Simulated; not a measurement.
# V_Zn (0) in a 72-atom cell of ZnO (P6_3mc), part 2 of 2

How does the lattice of ZnO (P6_3mc) respond to V_Zn at charge 0, and which states lie at the filling edge? The model is a cell of 72 host atoms with 1 Zn taken out.

Plane-wave PAW DFT, r2SCAN; relaxation and single points of a defect supercell.

So far: The starting structure; Relaxing the atoms, r2SCAN.

### 3. Levels and charges at this geometry

Level of this step: plane-wave PAW DFT, r2SCAN; single point of a neutral defect supercell on the structure relaxed with r2SCAN; PAW set soft_1.

The relaxed structure is kept and the sampling changed to a 2×2×2 shifted mesh. This run also reports how far each state near the gap is spread.

The sampling is now a 2×2×2 shifted mesh.

File q0.point/input.yaml:

```yaml
crystal:
  checkpoint: "../q0.relax_smeared.run"
  host: checkpoint
basis:
  ecutwfc: 500
  xc_grid: 2
hamiltonian:
  xc: r2scan
  pseudopotentials: { kind: paw, paw: { folder: soft_1 } }
kpoints:
  mp_grid: { grid: [2, 2, 2], shift: [0.5, 0.5, 0.5] }
scf:
  occupations: { method: fermi_dirac, width: 0.01 }
  max_iter: 60
output:
  forces: true
  eigenvalues: true
  charged_corrections:
    epsilon: [5.3, 5.3, 5.34]
    static_epsilon: [10.07, 10.07, 10.93]
    defect_position: [0.444444, 0.555556, 0.500209]
  eigenstates: { localisation: true }
  populations: true
  band_densities: [{ bands: [v1, v1] }, { bands: [c1, c1] }]
  write_density: true
  write_potential: true
  volumetric_format: npy
  elf: true
checkpoint:
  read: "../q0.relax_smeared.run"
  write: "../q0.point.run"
  compress: false
  write_wavefunctions: false
  write_every: 100000
```

Started as:

```console
dft run input.yaml --threads 4 --pin off --max-ram 15073MiB --backend cpu --events-out ev --progress --plain --runs-dir out
```

Numbers of over 12 decimals in the logs are rounded to 6 here.

Log:

```text
[...]
crystal.checkpoint: the structure is that of <dir>, a `relax` run, at its step 6: its result, under r2scan at a charge of 0 e; 71 atoms read, 0 with a starting moment; crystal.structure_sha256 for this input is
[...]
Crystal: 71 atoms, lattice volume = 850.248 Å³
Basis set: ecut = 500 eV, 21561 PW (Γ), exchange–correlation on 144×144×160 points (8 copies of the dense FFT grid, shifted against one another)
Bands: 389, of which v1, the nominal top of the filled ones, is band 318 counted from 1 (317 counted from 0)
Symmetry: 1 space group operations
[...]
k-points: 4 of 8 (time reversal used)
[...]
Stability of the state it starts from, as read at its close in the unpolarized treatment: not read negative (Ritz values of 1 − χ₀K, real part plus size of imaginary part, from 1.0 to 1.1, by its mixing steps under no symmetry)
[...]
SCF iter  23: F=-136885.720131 eV  HF=-136885.720131 eV  |F-HF|=5.77e-8  |Δ(HF+E_count)|=   1.14e-8  Δρ=2.92e-6  dr2=7.13e-8  dr2_τ=1.41e-9  ethr=1.57e-11  ⟨swp⟩=7.0  Hψ=8998  notcnv=0
SCF 1 converged in 23 iterations: F = -136885.720131 eV  dr2 = 7.13e-8
[...]
SCF converged after 23 iterations
Free energy (F): -136885.720131 eV
[...]
Internal energy: -136885.706241 eV  (E = F + TS)
E sigma→0 (E₀):  -136885.713186 eV
Entropy (-TS):   -0.013891 eV (-0.196 meV/atom)
Fermi energy:    6.503175 eV
[...]
--- Forces (eV/Å), atoms counted from 1 ---
  atom   1  Zn     0.07632878    -0.01022407    -0.00687099
  atom   2  Zn     0.02342119     0.02197763    -0.00963288
  [... 6 atoms left out ...]
  atom   9  Zn     0.04047411    -0.01470770    -0.01061597
  [... 1 atom left out ...]
  atom  11  O      0.04400873    -0.06091634     0.01294904
  [... 1 atom left out ...]
  atom  13  Zn     0.01152125     0.06888600     0.00544877
  [... 19 atoms left out ...]
  atom  33  Zn     0.04417198    -0.01655464     0.04492769
  [... 1 atom left out ...]
  atom  35  O      0.02132133    -0.01436820    -0.00564553
  [... 1 atom left out ...]
  atom  37  Zn    -0.03480826     0.02042653    -0.01234735
  [... 1 atom left out ...]
  atom  39  O     -0.01482445     0.00447105     0.04155239
  atom  40  Zn     0.03378974    -0.02183929     0.00001764
  [... 1 atom left out ...]
  atom  42  O      0.07421326    -0.01142213     0.00645490
  [... 1 atom left out ...]
  atom  44  Zn    -0.07195312    -0.04402749     0.00143023
  [... 27 atoms left out ...]
  max |Σ_I F_I| component: 3.43e-3 eV/Å
--- Band table (eV) ---
[...]
[... further k-points left out ...]
--- Löwdin populations: 71 sites ---
  site symbol       q [e]
     0     Zn     10.5149
     1     Zn     10.5130
  [... 6 atoms left out ...]
     8     Zn     10.4967
  [... 1 atom left out ...]
    10      O      7.2172
  [... 1 atom left out ...]
    12     Zn     10.4973
  [... 19 atoms left out ...]
    32     Zn     10.4952
  [... 1 atom left out ...]
    34      O      7.2130
  [... 1 atom left out ...]
    36     Zn     10.4971
  [... 1 atom left out ...]
    38      O      7.2492
    39     Zn     10.4965
  [... 1 atom left out ...]
    41      O      7.2168
  [... 1 atom left out ...]
    43     Zn     10.4972
  [... 27 atoms left out ...]
  spilling = 0.009080 (of n_electrons = 636.000000)
--- Band densities, each state counted as filled ---
  window                                       electrons  max residual (eV)  cut levels
  bands: [v1, v1]                               2.000000             7.8e-9           0
  bands: [c1, c1]                               2.000000             1.6e-6           0
```

Run time: 4.2 min. Hardware: 4 threads of Arm Neoverse V2, shared host; peak memory 7.3 GiB.

Reading the cycles: dr2 is the Hartree energy of the density residual (eV), the measure of convergence; HF is the Harris–Foulkes estimate of the energy, which meets the free energy F at convergence.

Under r2SCAN at a 2×2×2 shifted mesh the largest force component on this structure is 0.10 eV/Å.

From eigenstates.tsv, first k-point; energies on the run's zero. The participation number counts the atoms that a state is spread over, of 71; bands count from 0.

```
spin  band  energy (eV)  occupation  participation  largest share on  share
both   313        6.183        2.00           35.0               O42   0.11
both   314        6.218        2.00           47.2               O39   0.06
both   315        6.272        2.00           28.7               O39   0.11
both   316        6.318        2.00           39.2               O11   0.08
both   317        6.435        2.00           11.7               O39   0.26
both   318        6.500        1.13           16.6               O35   0.19
both   319        9.315        0.00           69.5               O54   0.02
both   320       10.149        0.00           58.6               O62   0.02
both   321       10.257        0.00           57.9              Zn34   0.03
both   322       10.486        0.00           66.4               Zn1   0.02
both   323       11.076        0.00           56.3               O58   0.02
```

Löwdin populations of the atoms near the centre, and their excess over far atoms of the same element, which can also hold differences between inequivalent host sites (the log counts sites from 0):

```
atom  distance from the centre (Å)  electrons  excess
 O42                          2.15      7.217  -0.085
 O11                          2.16      7.217  -0.084
 O35                          2.16      7.213  -0.089
 O39                          2.19      7.249  -0.052
Zn44                          3.16     10.497  -0.016
Zn13                          3.16     10.497  -0.016
Zn40                          3.17     10.497  -0.016
Zn37                          3.17     10.497  -0.016
```

ELF in the ac plane at fractional y = 0.556, through the centre, with atoms of Zn and O within 0.45 Å of it. It is the smooth field of the valence electrons, not physical close to the nuclei.

Values, 13 rows by 16 columns, each cell a mean:
```
0.16 0.07 0.08 0.21 0.52 0.25 0.08 0.05 0.12 0.44 0.40 0.11 0.06 0.10 0.33 0.52
0.12 0.08 0.08 0.16 0.30 0.17 0.08 0.09 0.10 0.26 0.26 0.09 0.08 0.08 0.22 0.30
0.13 0.34 0.31 0.12 0.12 0.14 0.45 0.55 0.29 0.12 0.11 0.19 0.36 0.25 0.11 0.13
0.48 0.69 0.72 0.39 0.13 0.29 0.73 0.61 0.62 0.15 0.15 0.64 0.65 0.72 0.23 0.12
0.48 0.70 0.69 0.39 0.07 0.24 0.70 0.77 0.54 0.10 0.15 0.61 0.68 0.68 0.24 0.07
0.12 0.13 0.12 0.12 0.05 0.03 0.13 0.19 0.07 0.03 0.07 0.13 0.12 0.14 0.09 0.07
0.13 0.02 0.02 0.14 0.33 0.21 0.02 0.01 0.08 0.31 0.23 0.08 0.01 0.07 0.24 0.40
0.19 0.11 0.12 0.24 0.46 0.28 0.03 0.01 0.11 0.40 0.38 0.13 0.12 0.11 0.35 0.51
0.08 0.08 0.08 0.10 0.15 0.10 0.06 0.07 0.06 0.13 0.13 0.07 0.09 0.07 0.11 0.15
0.28 0.65 0.62 0.23 0.15 0.16 0.53 0.64 0.35 0.14 0.14 0.44 0.67 0.54 0.16 0.14
0.56 0.65 0.69 0.48 0.10 0.34 0.74 0.60 0.67 0.15 0.18 0.71 0.58 0.75 0.28 0.10
0.25 0.45 0.44 0.21 0.04 0.17 0.46 0.52 0.35 0.07 0.08 0.34 0.46 0.39 0.13 0.05
0.12 0.03 0.04 0.12 0.18 0.12 0.07 0.04 0.11 0.16 0.14 0.10 0.02 0.08 0.14 0.17
```
Columns run along a (9.7 Å), rows up along c (10.4 Å). Atoms in or near the plane, at fractional coordinates: Zn at (0.11, 0.00), O at (0.11, 0.19), Zn at (0.12, 0.50), O at (0.11, 0.69), Zn at (0.44, 0.99), O at (0.44, 0.18), O at (0.44, 0.71), Zn at (0.78, 0.00), O at (0.78, 0.19), Zn at (0.77, 0.50), O at (0.78, 0.69).

Valence density in the ac plane at fractional y = 0.556, through the centre, with atoms of Zn and O within 0.45 Å of it. It is the smooth field of the valence electrons, not physical close to the nuclei.

Ten steps, logarithmic in the rise over the least value, from '_' (0 e/Å³) to '@' (29 e/Å³), each cell a mean:
```
..--##%%++::........--%%@@**::........--##%%++::......
....::--::............--==::............::--::........
______________....____....______....______________....
______________________________________________________
____________________..........__..________________..__
..::----::..........::====--::..........----::........
..--++**==::......::==****++--........--++**==::......
..==****++::..____..--++**==::..____..==****++::..____
..::====--..________..::--::..______..::====--..______
__..::::....__________________________..::::....______
__::==**==..________________________..::++++--..______
..--%%@@##::..______________________..==%%@@**::......
..--##%%**::....__________________....==##%%++::......
....::--::......________________........----::........
__________________________________________________....
______________________________________________________
______________....______________....______________....
....::--::............::::::............::--::........
..--++**==::........--++++==::........--++**==::......
..==****++::..____..--**##++--..____..==****++::..____
..::====--..______..::==++==::______..::====--..______
__..::::::..________..::::::..________..::::....______
..::==++--..________::====--..______..::==++--..______
..==%%@@**::..____..--%%@@**::..__....==%%@@**::..__..
```
Columns run along a (9.7 Å), rows up along c (10.4 Å). Atoms in or near the plane, at fractional coordinates: Zn at (0.11, 0.00), O at (0.11, 0.19), Zn at (0.12, 0.50), O at (0.11, 0.69), Zn at (0.44, 0.99), O at (0.44, 0.18), O at (0.44, 0.71), Zn at (0.78, 0.00), O at (0.78, 0.19), Zn at (0.77, 0.50), O at (0.78, 0.69).

Electrostatic potential energy in the ac plane at fractional y = 0.556, through the centre, with atoms of Zn and O within 0.45 Å of it. With pseudopotentials it is smooth inside the atoms' cores, unlike the true potential.

Ten even steps from '_' (-49 eV) to '@' (14 eV), each cell a mean:
```
%%==____..**%%@@@@%%--____..**%%@@@@%%==____::**%%@@@@
@@##++==**%%@@@@@@%%##==--++%%@@@@@@@@##++==**%%@@@@@@
@@@@%%%%@@@@@@@@@@@@@@%%%%%%@@@@@@@@@@@@%%%%@@@@@@@@@@
@@@@@@@@@@@@@@@@@@@@@@@@@@@@@@@@@@@@@@@@@@@@@@@@@@@@@@
@@@@@@@@@@@@%%%%%%@@@@@@@@@@@@@@%%%%@@@@@@@@@@@@%%%%%%
%%@@%%##%%@@%%##%%%%%%++++##%%%%##%%%%@@%%##%%@@%%####
%%##--::==%%%%##%%%%**::..==%%%%##%%%%##--::==%%%%%%%%
@@**::..==%%@@%%@@@@##==--++%%@@%%@@@@**::..==%%@@@@@@
@@%%**++##@@@@@@@@@@@@%%%%@@@@@@@@@@@@%%**++##@@@@@@@@
@@%%%%##%%@@@@@@@@@@@@@@@@@@@@@@@@@@@@%%####%%@@@@@@@@
%%**--..--##@@@@@@@@@@@@@@@@@@@@@@@@%%++::::==##@@@@@@
%%--______++%%@@@@@@@@@@@@@@@@@@@@@@##--____..**%%@@@@
%%==..__..**%%@@@@@@@@@@@@@@@@@@@@@@%%==____::**%%@@@@
@@##++==**%%@@@@@@@@@@@@@@@@@@@@@@@@@@##++==**%%@@@@@@
@@@@%%%%@@@@@@@@@@@@@@@@@@@@@@@@@@@@@@@@%%%%@@@@@@@@@@
@@@@@@@@@@@@@@@@@@@@@@@@@@@@@@@@@@@@@@@@@@@@@@@@@@@@@@
@@@@@@@@@@@@%%%%%%@@@@@@@@@@@@%%%%%%@@@@@@@@@@@@%%%%%%
%%@@%%##%%@@%%####%%@@%%%%%%@@%%####%%@@%%##%%@@%%####
%%##--::++%%%%##%%%%##==--++%%%%##%%%%##--::++%%%%%%%%
@@**::..--%%@@@@@@@@**::..--%%@@@@@@@@**::..==%%@@@@@@
@@%%**++##@@@@@@@@@@%%++==**@@@@@@@@@@%%**++##@@@@@@@@
@@%%####%%@@@@@@@@@@@@%%%%%%@@@@@@@@@@%%####%%@@@@@@@@
%%**::::==##@@@@@@%%**----++%%@@@@@@%%**::::==##@@@@@@
##--______++%%@@@@%%--____..++%%@@@@##--____..++%%@@@@
```
Columns run along a (9.7 Å; values clipped at the 3rd and 97th percentile), rows up along c (10.4 Å). Atoms in or near the plane, at fractional coordinates: Zn at (0.11, 0.00), O at (0.11, 0.19), Zn at (0.12, 0.50), O at (0.11, 0.69), Zn at (0.44, 0.99), O at (0.44, 0.18), O at (0.44, 0.71), Zn at (0.78, 0.00), O at (0.78, 0.19), Zn at (0.77, 0.50), O at (0.78, 0.69).

### 4. Summary of results

| Property | Result |
| --- | --- |
| charge | 0 |
| total moment | none, the run has no spin polarisation |
| energy over the lowest state of this charge, uncorrected | 0.08 eV |
| energy gained in the first finished relaxation of this state as set up | 1.59 eV, from the randomly displaced start |
| largest displacement from the ideal sites | 0.21 Å |
| atoms nearest to the centre | O 2.15, O 2.16, O 2.16, O 2.19, Zn 3.16, Zn 3.16, Zn 3.17, Zn 3.17, Zn 3.17, Zn 3.17, Zn 3.19, Zn 3.19, Zn 3.20, Zn 3.21 Å |
| states at the filling edge | filled in part |

At charge 0 the cell relaxes by 1.59 eV from its start (a figure that depends in part on that start) in its first finished relaxation; after the last one (r2SCAN) atoms stand up to 0.21 Å from the ideal sites. place-levels (r2SCAN) holds charge 0 at 2 μB (lowest) and 0 μB (0.08 eV over the lowest), and puts (+1/0) at 0.00 eV (with band filling) and (0/−1) at 0.19 eV above the valence top, with a gap of 1.23 eV. Another run of this charge, with another spin or start, lies 0.08 eV lower under r2SCAN at a 2×2×2 shifted mesh, a margin that sampling or further relaxation can turn. The energy fell by 1.592 eV from the randomly displaced start; against the sites as typed, O39 ends farthest off, by 0.21 Å, once the mean shift is taken out. Under r2SCAN at a 2×2×2 shifted mesh, some levels at the filling edge are filled in part, under a smearing of 0.01 eV. Fixed occupations did not converge here, and a width of 0.01 eV did. Limits: r2SCAN makes the gap too small and tends to spread out bound carriers.

[Logs are printed without paths, hosts, clocks, repeated set-up lines and the standing remarks that a program may print on its own settings, such as how far it seeks lower states.]

[Hosts, paths, dates, database ids (printed as entryN), source tags and the programs' standing remarks are cut or masked in the printed files.]

[A defect's name tells the site on which it was built; relaxed atoms can leave that site.]

[For some hosts the program warned that the k-mesh of the response run may be too coarse for force constants and the static dielectric constant; such warnings are not shown here.]
